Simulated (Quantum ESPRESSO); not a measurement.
# Monolayer H-WTe2: surface electronic structure

Aim: the bands that angle-resolved photoemission would see on monolayer H-WTe2, and the vacuum level. Spin–orbit coupling is left out of the bands unless a step names it.

Method: DFT, PBEsol, plane waves, ultrasoft GBRV pseudopotentials, scalar-relativistic, in Quantum ESPRESSO 7.5.

Report form: the programs' logs are mostly left out.

### Step 1. The starting structure

Symmetry: P6_3/mmc, No. 194, hexagonal system. The conventional cell has a = 3.562 Å, b = 3.562 Å, c = 14.847 Å, α = 90.00°, β = 90.00°, γ = 120.00°. Nearest to W lie 6 Te at 2.73 Å. Te has 3 W at 2.73 Å nearest. Farther neighbours and most contacts between anions are not listed.

### Step 2. The crystal that the slab is cut from

The crystal itself, as given and without relaxation, is the reference for what the surface changes.

Input file scf.in:

```
&control
  calculation = 'scf'
  prefix = 'pes'
  outdir = './tmp'
  pseudo_dir = './pp'
  tprnfor = .true.
  tstress = .true.
/
&system
  ibrav = 0
  nat = 6
  ntyp = 2
  ecutwfc = 40.0
  ecutrho = 200.0
  occupations = 'smearing'
  nbnd = 30
  smearing = 'fd'
  degauss = 0.00147
/
&electrons
  conv_thr = 3.6e-08
  mixing_beta = 0.5
  electron_maxstep = 120
/
ATOMIC_SPECIES
W 183.8400 w_pbesol_v1.2.uspp.F.UPF
Te 127.6000 te_pbesol_v1.uspp.F.UPF
CELL_PARAMETERS angstrom
 3.561546648 0.000000000 0.000000000
 -1.780773324 3.084389874 0.000000000
 0.000000000 0.000000000 14.847225700
ATOMIC_POSITIONS crystal
W 0.666666667 0.333333333 0.750000000
W 0.333333333 0.666666667 0.250000000
Te 0.333333333 0.666666667 0.629184900
Te 0.666666667 0.333333333 0.370815100
Te 0.666666667 0.333333333 0.129184900
Te 0.333333333 0.666666667 0.870815100
K_POINTS automatic
6 6 2 0 0 0
```

The run is started by

```bash
> OMP_NUM_THREADS=1 mpirun -n 4 pw.x -nk 4 -in scf.in > scf.out
```

The job ended after 19 s (4 MPI ranks of Arm Neoverse V2, shared host; 74 s of CPU time).

A gap read on the k-mesh alone can miss the band edges.

This step gave:

```
free energy       : -5766.5943 eV
Fermi energy      : 9.551 eV
pressure          : -2.221 GPa
gap on the k-mesh : 0.9354 eV
```

At this level the gap is 0.94 eV on the k-mesh of the self-consistent run, which can miss the band edges.

### Step 3. Relaxation

System of this step: Te2W. The cell holds 3 atoms: 2 Te and 1 W. Its edges and angles: a = 3.562 Å, b = 3.562 Å, c = 18.588 Å, α = 90.0°, β = 90.0°, γ = 120.0°. It derives from Te2W. How the cell was made: sheets cut from a layered crystal; 1 sheet. Regions: L1, 1 atom (1 Te); L2, 1 atom (1 W); L3, 1 atom (1 Te). Vacuum lies along c.

Levels and vacuum steps follow bond lengths, so the atoms are relaxed first. A dispersion term is on.

Input file relax.in:

```
&control
  calculation = 'vc-relax'
  prefix = 'pes'
  outdir = './tmp'
  pseudo_dir = './pp'
  tprnfor = .true.
  nstep = 45
  forc_conv_thr = 0.00117
/
&system
  ibrav = 0
  nat = 3
  ntyp = 2
  ecutwfc = 40.0
  ecutrho = 200.0
  occupations = 'smearing'
  nbnd = 21
  smearing = 'fd'
  degauss = 0.00147
  vdw_corr = 'dft-d3'
  dftd3_version = 4
/
&electrons
  conv_thr = 1.8e-08
  mixing_beta = 0.3
  electron_maxstep = 120
  mixing_mode = 'local-TF'
/
&ions
/
&cell
  cell_dofree = '2Dxy'
/
ATOMIC_SPECIES
Te 127.6000 te_pbesol_v1.uspp.F.UPF
W 183.8400 w_pbesol_v1.2.uspp.F.UPF
CELL_PARAMETERS angstrom
 3.561546648 0.000000000 0.000000000
 -1.780773324 3.084389874 0.000000000
 0.000000000 0.000000000 18.587538115
ATOMIC_POSITIONS crystal
Te 0.666666667 0.333333333 0.596503854
W 0.333333333 0.666666667 0.500000000
Te 0.666666667 0.333333333 0.403496146
K_POINTS automatic
6 6 1 0 0 0
```

The run is started by

```bash
> OMP_NUM_THREADS=1 mpirun -n 4 pw.x -nk 4 -in relax.in > relax.out
```

Wall time 1.8 min (4 MPI ranks); 7.2 min of CPU time.

Step by step:

```
step  energy less that of the first step (eV)  largest force (eV/Å)  volume (Å³)
   1                                   0.0000                0.0799       204.19
   2                                  -0.0151                0.0158       202.85
   3                                  -0.0289                0.0942       201.38
   4                                  -0.0455                0.1760       199.19
   5                                  -0.0623                0.2478       195.92
   6                                  -0.0708                0.2441       192.38
   7                                  -0.0729                0.1691       191.91
   8                                  -0.0744                0.0610       191.83
   9                                  -0.0747                0.0010       191.91
  10                                  -0.0539                0.0021       191.91
```

```
cell as run  before  after  change
      a (Å)   3.562  3.453  -3.1 %
      b (Å)   3.562  3.453  -3.1 %
```

The atoms that moved most (Å, along periodic axes as changes of fractional coordinates times the final cell, across vacuum about the mean position):

```
atom     dx     dy      dz  length
 Te1  0.000  0.000   0.039   0.039
 Te3  0.000  0.000  -0.039   0.039
```

Final coordinates:

```xyz
3
Lattice="3.4528 0.0000 0.0000 -1.7264 2.9902 0.0000 0.0000 0.0000 18.5875" Properties=species:S:1:pos:R:3
Te    1.7264    0.9967   11.1269
W     0.0000    1.9935    9.2938
Te    1.7264    0.9967    7.4606
```

Numbers from this step:

```yaml
free_energy: -2884.2870 eV
fermi_energy: 1.731 eV
pressure: -0.135 GPa
gap_on_the_k_mesh: 1.260 eV
```

The relaxation ends with a largest force of 0.0021 eV/Å.

### Step 4. Self-consistent run

The self-consistent run comes first.

Input file scf.in:

```
&control
  calculation = 'scf'
  prefix = 'pes'
  outdir = './tmp'
  pseudo_dir = './pp'
  tprnfor = .true.
/
&system
  ibrav = 0
  nat = 3
  ntyp = 2
  ecutwfc = 40.0
  ecutrho = 200.0
  occupations = 'smearing'
  nbnd = 21
  smearing = 'fd'
  degauss = 0.00147
/
&electrons
  conv_thr = 1.8e-08
  mixing_beta = 0.3
  electron_maxstep = 120
  mixing_mode = 'local-TF'
/
ATOMIC_SPECIES
Te 127.6000 te_pbesol_v1.uspp.F.UPF
W 183.8400 w_pbesol_v1.2.uspp.F.UPF
CELL_PARAMETERS angstrom
 3.452810450 0.000000000 0.000000000
 -1.726405220 2.990221560 0.000000000
 0.000000000 0.000000000 18.587538120
ATOMIC_POSITIONS crystal
Te 0.666666670 0.333333330 0.598621090
W 0.333333330 0.666666670 0.500000000
Te 0.666666670 0.333333330 0.401378910
K_POINTS automatic
12 12 1 0 0 0
```

The run is started by

```bash
> OMP_NUM_THREADS=1 mpirun -n 4 pw.x -nk 4 -in scf.in > scf.out
```

The job ended after 21 s (4 MPI ranks).

Numbers from this step:

* free energy: -2883.2324 eV
* Fermi energy: 1.730 eV
* gap on the k-mesh: 1.262 eV

### Step 5. Planar potential and vacuum level

pp.x writes the bare plus Hartree potential and average.x takes its planar mean, whose flat part in the vacuum is the vacuum level.

Input file pp.in:

```
&inputpp
  prefix = 'pes'
  outdir = './tmp'
  filplot = 'v.dat'
  plot_num = 11
/
```

Input file average.in:

```
1
v.dat
1.0
400
3
3.779
```

The run is started by

```bash
> OMP_NUM_THREADS=1 pp.x -in pp.in > pp.out
> OMP_NUM_THREADS=1 average.x < average.in > average.out
```

Run time: 2 s. Hardware: 1 MPI rank.

Numbers from this step:

| Quantity | Value |
| --- | --- |
| ionisation potential, upper face | 4.659 eV |
| upper vacuum level less the lowest empty level (Kohn–Sham affinity) | 3.462 eV |
| ionisation potential, lower face | 4.659 eV |
| gap on the path | 1.197 eV |

From the valence-band maximum. Table of planar mean, electrostatic potential by z:

z (Å), planar mean, electrostatic potential (eV) and a bar from the least value:
```
      0.0        4.7 #############
      0.5        4.7 #############
      1.0        4.7 #############
      1.5        4.7 #############
      2.0        4.7 #############
      2.5        4.7 #############
      3.0        4.7 #############
      3.5        4.7 #############
      4.0        4.7 #############
      4.5        4.6 #############
      5.0        4.6 #############
      5.5        4.4 #############
      6.0        3.5 ############
      6.5        0.6 #########
      7.0       12.1 ####################
      7.5       22.5 ##############################
      8.0        8.1 ################
      8.5       -4.8 ####
      9.0       -8.7 
      9.5       -9.2 
     10.0       -5.4 ####
     10.5        4.5 #############
     11.0       21.6 #############################
     11.5       15.3 #######################
     12.0        0.8 #########
     12.5        3.2 ############
     13.0        4.3 #############
     13.5        4.6 #############
     14.0        4.6 #############
     14.5        4.7 #############
     15.0        4.7 #############
     15.5        4.7 #############
     16.0        4.7 #############
     16.5        4.7 #############
     17.0        4.7 #############
     17.5        4.7 #############
     18.0        4.7 #############
     18.5        4.7 #############
```

(Continued in part 2 of 3.)

[Logs are printed without paths, hosts, clocks, repeated set-up lines and the standing remarks that a program may print on its own settings, such as how far it seeks lower states.]

[Hosts, paths, dates, database ids (printed as entryN), source tags and the programs' standing remarks are cut or masked in the printed files.]

[Maps of the electrostatic potential energy from the unnamed code leave out the sawtooth potential of an applied field or a dipole correction, so their vacuum need not be flat; work functions include it.]
